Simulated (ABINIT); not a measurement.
# Excitons of MgF2 (Sellaite) on ever denser meshes, part 3 of 4

Aim: follow the lowest exciton of MgF2 (Sellaite) as the mesh is refined.

ABINIT 10.8.3; PBE and many-body steps on it, plane waves. Known limits of the many-body steps: not at the basis limit; coarse k mesh; bindings not settled in the k mesh.

So far. Step 9 (k mesh (4×4×6)): The lowest state lies at 9.729 eV, 1.408 eV under the direct gap. Step 10 (Empty states on the mesh, 6×6×8 mesh, 36 bands): On this mesh the gap is 7.152 eV.

### 11. k mesh (6×6×8)

This step: Bethe-Salpeter equation on PBE with a scissors shift, plane waves, norm-conserving pseudopotentials.

Contents of run.abi:

```
acell 3*1.0 Angstrom
rprim 
  4.625000000000 0.000000000000 0.000000000000
  0.000000000000 4.625000000000 0.000000000000
  0.000000000000 0.000000000000 3.052000000000
ntypat 2
znucl 12 9
natom 6
typat 1 1 2 2 2 2
xred 
  0.000000000000 0.000000000000 0.000000000000
  0.500000000000 0.500000000000 0.500000000000
  0.303000000000 0.303000000000 0.000000000000
  0.197000000000 0.803000000000 0.500000000000
  0.697000000000 0.697000000000 0.000000000000
  0.803000000000 0.197000000000 0.500000000000
pp_dirpath "pseudos"
pseudos "Mg.upf, F.upf"
ecut 38
ngkpt 6 6 8
nshiftk 1
shiftk 0 0 0
kptopt 1
chksymbreak 0
istwfk *1
occopt 1
irdwfk 1
optdriver 99
bs_calctype 1
mbpt_sciss 3.985 eV
bs_loband 23
nband 25
bs_exchange_term 1
bs_coulomb_term 21
bs_coupling 0
bs_algorithm 1
bs_freq_mesh 0 14 0.1 eV
zcut 0.1 eV
ecuteps 3
ecutwfn 19
inclvkb 2
mdf_epsinf 2.01
irdden 1
indata_prefix "in"
outdata_prefix "out"
tmpdata_prefix "tmp"
```

Command:

```bash
> OMP_NUM_THREADS=1 mpirun -n 4 abinit run.abi > log
```

Numbers of over 12 decimals in the logs are rounded to 6 here.

The program printed:

```text
.Version 10.8.3 of ABINIT. v10.8.2 released Aug 2026.

 Symmetries : space group P4_2/m n m (#136); Bravais tP (primitive tetrag.)
[... echo of the input left out ...]
== DATASET  1 ==================================================================
-   mpi_nproc: 4, omp_nthreads: 1 (-1 if OMP is not activated)

--- !DatasetInfo
iteration_state: {dtset: 1, }
dimensions: {natom: 6, nkpt: 50, mband: 25, nsppol: 1, nspinor: 1, nspden: 1, mpw: 1756, }
cutoff_energies: {ecut:  19.0, pawecutdg:  -1.0, }
[...]
Writing KS-RPA macroscopic dielectric function without local fields to file: out_RPA_NLF_MDF
 Writing GW-RPA macroscopic dielectric function without local fields to file: out_GW_NLF_MDF
 Writing EXC Macroscopic dielectric function to file: out_EXC_MDF

== END DATASET(S) ==============================================================
================================================================================

 -outvars: echo values of variables after computation  --------
           etotal      0.0000000000E+00
            nband          25
             nkpt          50
          spgroup         136
 [... the other variables as echoed above ...]

 Calculation completed.
```

It took 20 s on 4 MPI ranks of Arm Neoverse V1, shared host; peak memory 1 GiB.

This step gave:

- direct gap of the transition levels: 11.14 eV
- transitions in the window: 576
- first strong exciton (over a fiftieth of the strongest listed): 10.54 eV
- lowest state: 9.805 eV
- binding of the lowest state below the direct gap: 1.332 eV
- Coulomb term of one mesh cell: 0.7641 eV

The binding is 1.7 times the screened Coulomb term of one mesh cell (0.76 eV), so it is not shown settled.

The lowest state lies at 9.805 eV, 1.332 eV under the direct gap.

The ε₂ has structure finer than the step of the table below, so its rows give means over 0.25 eV, whole bins alone (the curve runs from 0 to 13.9 eV). Peaks (eV: height): BSE 10.800: 0.766, 11.400: 0.365, 11.900: 0.284, 12.300: 0.305, 13.400: 0.220; no electron-hole interaction 12.300: 0.329, 12.700: 0.274, 13.100: 0.346, 13.500: 0.464; Kohn-Sham, no shift 8.300: 0.327, 8.700: 0.284, 9.200: 0.355, 9.500: 0.467, 10.300: 0.384, 11.200: 0.326, 11.800: 0.204.

Mean over the three Cartesian directions of q; broadening 0.1 eV; transition window only. Limits: finite bands, cutoff and mesh; exciton not shown settled in the k mesh. The ε₂ by photon energy; means over each step:

```
photon energy (eV)      BSE  no electron-hole interaction  Kohn-Sham, no shift
              0.25   1.0e-5                             0               3.3e-5
              0.50   6.3e-5                        1.2e-5               7.0e-5
              0.75   6.7e-5                        6.2e-5               1.2e-4
              1.00   7.0e-5                        6.7e-5               1.5e-4
              1.25   1.2e-4                        6.7e-5               2.0e-4
              1.50   1.3e-4                        6.7e-5               2.6e-4
              1.75   1.5e-4                        1.0e-4               3.0e-4
              2.00   2.0e-4                        1.3e-4               3.4e-4
              2.25   2.0e-4                        1.3e-4               4.1e-4
              2.50   2.3e-4                        1.3e-4               4.9e-4
              2.75   2.7e-4                        1.5e-4               5.6e-4
              3.00   3.0e-4                        2.0e-4               6.3e-4
              3.25   3.3e-4                        2.0e-4               7.2e-4
              3.50   3.7e-4                        2.0e-4               8.0e-4
              3.75   4.0e-4                        2.5e-4               8.9e-4
              4.00   4.6e-4                        2.7e-4              0.00101
              4.25   5.1e-4                        2.7e-4              0.00112
              4.50   5.8e-4                        3.2e-4              0.00127
              4.75   6.3e-4                        3.3e-4              0.00145
              5.00   7.0e-4                        3.8e-4              0.00168
              5.25   7.5e-4                        4.3e-4              0.00195
              5.50   8.3e-4                        4.7e-4              0.00228
              5.75   9.3e-4                        5.0e-4              0.00269
              6.00  0.00103                        5.6e-4              0.00324
              6.25  0.00116                        5.9e-4              0.00399
              6.50  0.00127                        6.4e-4              0.00510
              6.75  0.00143                        7.0e-4              0.00681
              7.00  0.00162                        7.7e-4               0.0102
              7.25  0.00185                        8.5e-4               0.0209
              7.50  0.00211                        9.3e-4               0.0505
              7.75  0.00245                       0.00102                0.114
              8.00  0.00290                       0.00112                0.166
              8.25  0.00345                       0.00124                0.258
              8.50  0.00416                       0.00140                0.211
              8.75  0.00517                       0.00158                0.234
              9.00  0.00658                       0.00180                0.224
              9.25  0.00875                       0.00207                0.317
              9.50   0.0123                       0.00240                0.374
              9.75   0.0190                       0.00280                0.257
             10.00   0.0349                       0.00335                0.211
             10.25   0.0982                       0.00413                0.322
             10.50    0.409                       0.00525                0.306
             10.75    0.608                       0.00702                0.119
             11.00    0.431                        0.0105                0.201
             11.25    0.286                        0.0224                0.293
             11.50    0.258                        0.0519                0.148
             11.75    0.222                         0.121                0.169
             12.00    0.199                         0.167                0.115
             12.25    0.233                         0.262               0.0817
             12.50    0.185                         0.212               0.0681
             12.75    0.166                         0.229                0.107
             13.00    0.111                         0.233                0.103
             13.25    0.147                         0.317               0.0704
             13.50    0.162                         0.372               0.0433
             13.75    0.105                         0.252               0.0229
```

The window of bands is narrower than in the first exciton run, so this row is not like for like with it.

### 12. Empty states on the mesh, 6×6×10 mesh, 36 bands

This step: DFT, PBE, plane waves, norm-conserving pseudopotentials.

run.abi: that of step 11 with these lines changed.

```diff
@@ -19,3 +19,3 @@
 ecut 38
-ngkpt 6 6 8
+ngkpt 6 6 10
 nshiftk 1
@@ -24,21 +24,10 @@
 chksymbreak 0
+iscf -2
+irdden 1
 istwfk *1
-occopt 1
-irdwfk 1
-optdriver 99
-bs_calctype 1
-mbpt_sciss 3.985 eV
-bs_loband 23
-nband 25
-bs_exchange_term 1
-bs_coulomb_term 21
-bs_coupling 0
-bs_algorithm 1
-bs_freq_mesh 0 14 0.1 eV
-zcut 0.1 eV
-ecuteps 3
-ecutwfn 19
-inclvkb 2
-mdf_epsinf 2.01
-irdden 1
+nband 36
+nbdbuf 4
+tolwfr 1e-09
+nstep 60
+prtvol 0
 indata_prefix "in"
```

The program printed:

```text
.Version 10.8.3 of ABINIT. v10.8.2 released Aug 2026.

 Symmetries : space group P4_2/m n m (#136); Bravais tP (primitive tetrag.)
[... echo of the input left out ...]
== DATASET  1 ==================================================================
-   mpi_nproc: 4, omp_nthreads: 1 (-1 if OMP is not activated)

--- !DatasetInfo
iteration_state: {dtset: 1, }
dimensions: {natom: 6, nkpt: 60, mband: 36, nsppol: 1, nspinor: 1, nspden: 1, mpw: 4976, }
cutoff_energies: {ecut:  38.0, pawecutdg:  -1.0, }
[...]
-0.06725   -0.06618   -0.04252   -0.04252   -0.02461   -0.00954   -0.00954    0.00249
   0.26531    0.45470    0.45470    0.51035    0.53508    0.58463    0.59402    0.68437
   0.68437    0.72592    0.80783    0.81067
 prteigrs : prtvol=0 or 1, do not print more k-points.

== END DATASET(S) ==============================================================
================================================================================

 -outvars: echo values of variables after computation  --------
            nband          36
             nkpt          60
          spgroup         136
 [... the other variables as echoed above ...]

 Calculation completed.
```

Run time: 46 s. Hardware: 4 MPI ranks; peak memory 0.42 GiB.

Numbers from this step:

- gap: 7.152 eV
- k of the valence top: 0, 0, 0
- k of the conduction bottom: 0, 0, 0
- least direct gap: 7.152 eV
- k points computed: 60
- lowest point of the top converged band, above the valence top: 15.09 eV

On this mesh the gap is 7.152 eV.

### 13. k mesh (6×6×10)

This step: Bethe-Salpeter equation on PBE with a scissors shift, plane waves, norm-conserving pseudopotentials.

run.abi: that of step 12 with these lines changed.

```diff
@@ -24,10 +24,21 @@
 chksymbreak 0
-iscf -2
+istwfk *1
+occopt 1
+irdwfk 1
+optdriver 99
+bs_calctype 1
+mbpt_sciss 3.985 eV
+bs_loband 23
+nband 25
+bs_exchange_term 1
+bs_coulomb_term 21
+bs_coupling 0
+bs_algorithm 1
+bs_freq_mesh 0 14 0.1 eV
+zcut 0.1 eV
+ecuteps 3
+ecutwfn 19
+inclvkb 2
+mdf_epsinf 2.01
 irdden 1
-istwfk *1
-nband 36
-nbdbuf 4
-tolwfr 1e-09
-nstep 60
-prtvol 0
 indata_prefix "in"
```

The program printed:

```text
.Version 10.8.3 of ABINIT. v10.8.2 released Aug 2026.

 Symmetries : space group P4_2/m n m (#136); Bravais tP (primitive tetrag.)
[... echo of the input left out ...]
== DATASET  1 ==================================================================
-   mpi_nproc: 4, omp_nthreads: 1 (-1 if OMP is not activated)

--- !DatasetInfo
iteration_state: {dtset: 1, }
dimensions: {natom: 6, nkpt: 60, mband: 25, nsppol: 1, nspinor: 1, nspden: 1, mpw: 1759, }
cutoff_energies: {ecut:  19.0, pawecutdg:  -1.0, }
[...]
Writing KS-RPA macroscopic dielectric function without local fields to file: out_RPA_NLF_MDF
 Writing GW-RPA macroscopic dielectric function without local fields to file: out_GW_NLF_MDF
 Writing EXC Macroscopic dielectric function to file: out_EXC_MDF

== END DATASET(S) ==============================================================
================================================================================

 -outvars: echo values of variables after computation  --------
           etotal      0.0000000000E+00
            nband          25
             nkpt          60
          spgroup         136
 [... the other variables as echoed above ...]

 Calculation completed.
```

Wall time 27 s (4 MPI ranks); peak memory 1.2 GiB; 1.8 min of CPU time.

Numbers from this step:

```yaml
direct_gap_of_the_transition_levels: 11.14 eV
transitions_in_the_window: 720
first_strong_exciton_over_a_fiftieth_of_the_strongest_listed: 10.59 eV
lowest_state: 9.810 eV
binding_of_the_lowest_state_below_the_direct_gap: 1.327 eV
coulomb_term_of_one_mesh_cell: 0.7093 eV
```

The binding is 1.9 times the screened Coulomb term of one mesh cell (0.71 eV), so it is not shown settled.

The lowest state lies at 9.810 eV, 1.327 eV under the direct gap.

The ε₂ has structure finer than the step of the table below, so its rows give means over 0.5 eV, whole bins alone (the curve runs from 0 to 13.9 eV). Peaks (eV: height): BSE 10.80: 0.743, 11.40: 0.325, 11.80: 0.325, 13.00: 0.220; no electron-hole interaction 12.20: 0.281, 12.50: 0.235, 13.00: 0.420, 13.30: 0.410; Kohn-Sham, no shift 8.20: 0.295, 8.50: 0.237, 9.00: 0.404, 9.30: 0.403, 10.00: 0.408, 11.00: 0.297, 11.60: 0.252.

Mean over the three Cartesian directions of q; broadening 0.1 eV; transition window only. Limits: finite bands, cutoff and mesh; exciton not shown settled in the k mesh. The ε₂ by photon energy; means over each step:

```
photon energy (eV)      BSE  no electron-hole interaction  Kohn-Sham, no shift
               0.5   5.3e-5                        2.0e-5               7.7e-5
               1.0   8.0e-5                        6.7e-5               1.6e-4
               1.5   1.3e-4                        7.0e-5               2.5e-4
               2.0   1.9e-4                        1.3e-4               3.6e-4
               2.5   2.3e-4                        1.3e-4               4.9e-4
               3.0   3.0e-4                        1.9e-4               6.4e-4
               3.5   3.7e-4                        2.1e-4               8.0e-4
               4.0   4.8e-4                        2.7e-4              0.00102
               4.5   5.8e-4                        3.4e-4              0.00129
               5.0   6.9e-4                        4.0e-4              0.00171
               5.5   8.3e-4                        4.7e-4              0.00229
               6.0  0.00102                        5.5e-4              0.00330
               6.5  0.00127                        6.4e-4              0.00519
               7.0  0.00162                        7.7e-4               0.0108
               7.5  0.00213                        9.3e-4               0.0543
               8.0  0.00289                       0.00113                0.191
               8.5  0.00416                       0.00143                0.195
               9.0  0.00658                       0.00182                0.320
               9.5   0.0124                       0.00241                0.239
              10.0   0.0363                       0.00341                0.328
              10.5    0.396                       0.00536                0.222
              11.0    0.417                        0.0112                0.222
              11.5    0.239                        0.0577                0.186
              12.0    0.261                         0.194                0.153
              12.5    0.138                         0.194               0.0859
              13.0    0.169                         0.325               0.0972
              13.5    0.160                         0.233               0.0384
```

The window of bands is narrower than in the first exciton run, so this row is not like for like with it.

### 14. Empty states on the mesh, 8×8×12 mesh, 36 bands

This step: DFT, PBE, plane waves, norm-conserving pseudopotentials.

run.abi: that of step 13 with these lines changed.

```diff
@@ -19,3 +19,3 @@
 ecut 38
-ngkpt 6 6 10
+ngkpt 8 8 12
 nshiftk 1
@@ -24,21 +24,10 @@
 chksymbreak 0
+iscf -2
+irdden 1
 istwfk *1
-occopt 1
-irdwfk 1
-optdriver 99
-bs_calctype 1
-mbpt_sciss 3.985 eV
-bs_loband 23
-nband 25
-bs_exchange_term 1
-bs_coulomb_term 21
-bs_coupling 0
-bs_algorithm 1
-bs_freq_mesh 0 14 0.1 eV
-zcut 0.1 eV
-ecuteps 3
-ecutwfn 19
-inclvkb 2
-mdf_epsinf 2.01
-irdden 1
+nband 36
+nbdbuf 4
+tolwfr 1e-09
+nstep 60
+prtvol 0
 indata_prefix "in"
```

The program printed:

```text
.Version 10.8.3 of ABINIT. v10.8.2 released Aug 2026.

 Symmetries : space group P4_2/m n m (#136); Bravais tP (primitive tetrag.)
[... echo of the input left out ...]
== DATASET  1 ==================================================================
-   mpi_nproc: 4, omp_nthreads: 1 (-1 if OMP is not activated)

--- !DatasetInfo
iteration_state: {dtset: 1, }
dimensions: {natom: 6, nkpt: 105, mband: 36, nsppol: 1, nspinor: 1, nspden: 1, mpw: 4972, }
cutoff_energies: {ecut:  38.0, pawecutdg:  -1.0, }
[...]
-0.06725   -0.06618   -0.04252   -0.04252   -0.02461   -0.00954   -0.00954    0.00249
   0.26531    0.45470    0.45470    0.51035    0.53508    0.58463    0.59402    0.68437
   0.68437    0.72592    0.80783    0.81067
 prteigrs : prtvol=0 or 1, do not print more k-points.

== END DATASET(S) ==============================================================
================================================================================

 -outvars: echo values of variables after computation  --------
            nband          36
             nkpt         105
          spgroup         136
 [... the other variables as echoed above ...]

 Calculation completed.
```

It took 85 s on 4 MPI ranks; peak memory 0.54 GiB.

Numbers from this step:

| Property | Result |
| --- | --- |
| gap | 7.152 eV |
| k of the valence top | 0, 0, 0 |
| k of the conduction bottom | 0, 0, 0 |
| least direct gap | 7.152 eV |
| k points computed | 105 |
| lowest point of the top converged band, above the valence top | 15.09 eV |

On this mesh the gap is 7.152 eV.

(Continued in part 4 of 4.)

[Paths, hosts, dates, memory and timing lines, banners, echoed tables and standing remarks are left out of the program output.]

[Logs are printed without paths, hosts, clocks, repeated set-up lines and the standing remarks that a program may print on its own settings, such as how far it seeks lower states.]

[Runs of the session that timed out or met a known fault of the program may be left out.]

[Hosts, paths, dates, database ids (printed as entryN), source tags and the programs' standing remarks are cut or masked in the printed files.]

[G0W0 gaps are taken among the corrected bands and points alone; a level outside them can change the order at an edge.]

[Where the unnamed code stands beside ABINIT at settings called matched, ABINIT's density can come from a denser mesh and the files from another edition; pairs whose starting gaps differed by over 0.03 eV were left out, so agreement reads better than it is.]
